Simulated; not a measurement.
**Collinear magnetic orders of Eu2Ge3Au**

Does Eu2Ge3Au prefer parallel or opposed moments?

Main program and level: unnamed code; LDA with U = 6 eV on Eu f; plane-wave spin-polarised DFT, collinear, default PAW files, self-consistent single point.

## (1) Starting point

It takes space group P-6m2 (No. 187, hexagonal). The conventional cell has a = 4.391 Å, b = 4.391 Å, c = 8.724 Å, α = 90.00°, β = 90.00°, γ = 120.00°. Nearest to Eu lie 9 Ge at 3.32 to 3.37 Å and 3 Au at 3.32 Å. Nearest to Ge lie 3 Ge at 2.54 Å and 6 Eu at 3.37 Å. Ge has 3 Au at 2.54 Å and 6 Eu at 3.32 Å nearest. Nearest to Au lie 3 Ge at 2.54 Å and 6 Eu at 3.32 Å. Farther neighbours are not listed.

## (2) Order 1, typed as ferro ++

The first start has every moment pointing the same way.

File input.yaml:

```yaml
crystal:
  lattice:
    - [4.3913709977, 0.0, 0.0]
    - [-2.1956854988, 3.8030388414, 0.0]
    - [0.0, 0.0, 8.724132]
  atoms:
    - { symbol: Eu, position: [0.0, 0.0, 0.24507], spin: 7.0 }
    - { symbol: Eu, position: [0.0, 0.0, 0.75493], spin: 7.0 }
    - { symbol: Ge, position: [0.33333333, 0.66666667, 0.5] }
    - { symbol: Ge, position: [0.66666667, 0.33333333, 0.0] }
    - { symbol: Ge, position: [0.66666667, 0.33333333, 0.5] }
    - { symbol: Au, position: [0.33333333, 0.66666667, 0.0] }
magnetization:
  spin_polarized: true
kpoints:
  mp_grid: { grid: [12, 12, 6] }
hamiltonian:
  xc: lda
  hubbard:
    sites: [{ species: Eu, l: f, u_eff: 6.0 }]
    projectors: ortho-atomic
scf:
  occupations: { method: fermi_dirac, width: 0.15 }
  lower_state_search: "off"
checkpoint:
  write: ground.run
  compress: false
  write_wavefunctions: false
  write_every: 100000
```

Command:

```console
$ dft run input.yaml --threads 4 --pin off --max-ram 8192MiB --backend cpu --events-out ev --progress --plain --runs-dir out
```

The runs that follow: start 2: antiferro +−; start 3: antiferro q=(0,0,1/2) +−−+; run 4 (antiferro q=(0,1/2,1/2) +−+−); start 5: antiferro q=(0,1/2,0) +−−+; start 6: antiferro q=(0,1/2,0) +−+−; ranking; check by the couplings. Settings of the main run: cutoff 420 eV, 12×12×6 k-mesh, Fermi-Dirac occupations, smearing width 0.15 eV, search for lower states off, start orbitals atoms, PAW set soft 2.

In doubt: couplings from runs with rigid moments are approximate, which bears on exchange couplings and what follows from them.

Q: Predict the largest site moment in that state.

Opposed moments of equal size cancel, so the cell has no net moment. Of the runs that finished, the antiferromagnetic state from the start «antiferro +−» lies lowest, with moments up to 6.93 μB, 0.093 meV a magnetic atom below the next, another antiferromagnetic state. The two lowest states lie so close that the mesh, the functional or spin–orbit coupling could swap them.

| Property | Result |
| --- | --- |
| lowest state found | antiferromagnetic (started as antiferro +−) |
| largest site moment in that state | 6.93 μB |
| net moment a cell in that state | 0 μB |
| next state | antiferromagnetic, 0.0927 meV a magnetic atom higher |

The moments on Eu change by no more than 1 % between the orders, so they keep their size. A coupling run on the lowest state with moments reads a negative rotation (-0.061 meV a cell at q = (0.00, 0.07, 0.00) of its cell, a point of a coarse mesh), so another order, collinear or not, may lie lower; for orders in the ranking the self-consistent energies outweigh this reading. The couplings rank the orders otherwise than the self-consistent runs; why was not tested. Not in the ranking, since the run did not finish: «antiferro q=(0,1/2,1/2) +−+−», «antiferro q=(0,1/2,0) +−−+» and «antiferro q=(0,1/2,0) +−+−». These are free energies at a smearing of 0.15 eV; extrapolated to zero width the step to the next state is 0.0705 meV a magnetic atom.

Wall times in the study that this comes from, which may hold more runs than are used here (LDA+U, spin-polarised, Eu2Ge3Au), all on 4 threads of Arm Neoverse V1, shared host:

| run | atoms | k-mesh | cutoff | runs | wall time |
| --- | --- | --- | --- | --- | --- |
| SCF | 6 | 12×12×6 | 420 eV | 2 | 2.1 to 2.8 min each |
| SCF | 12 | 12×12×3 | 420 eV | 1 | 2.9 min |
| SCF (ended with an error) | 12 | 12×12×12 | – | 1 | 0.91 s |
| SCF (stopped at its time limit) | 12 | 12×6×6 | 420 eV | 2 | 6.5 min each |
| SCF, exchange couplings and bands, from a saved state | 6 | 12×12×6 | 420 eV | 1 | 14 min |

Each time is that of one step. Some steps read the files of earlier runs, which need not all be listed here.

[Logs and program files are shortened in this print: banners, set-up blocks, solver, clock and traceback lines can be left out without a mark of their own.]

[Logs are printed without paths, hosts, clocks, repeated set-up lines and the standing remarks that a program may print on its own settings, such as how far it seeks lower states.]

[Hosts, paths, dates, database ids (printed as entryN), source tags and the programs' standing remarks are cut or masked in the printed files.]

[Where a cell is said to come from a database of computed structures, the database is the Materials Project.]
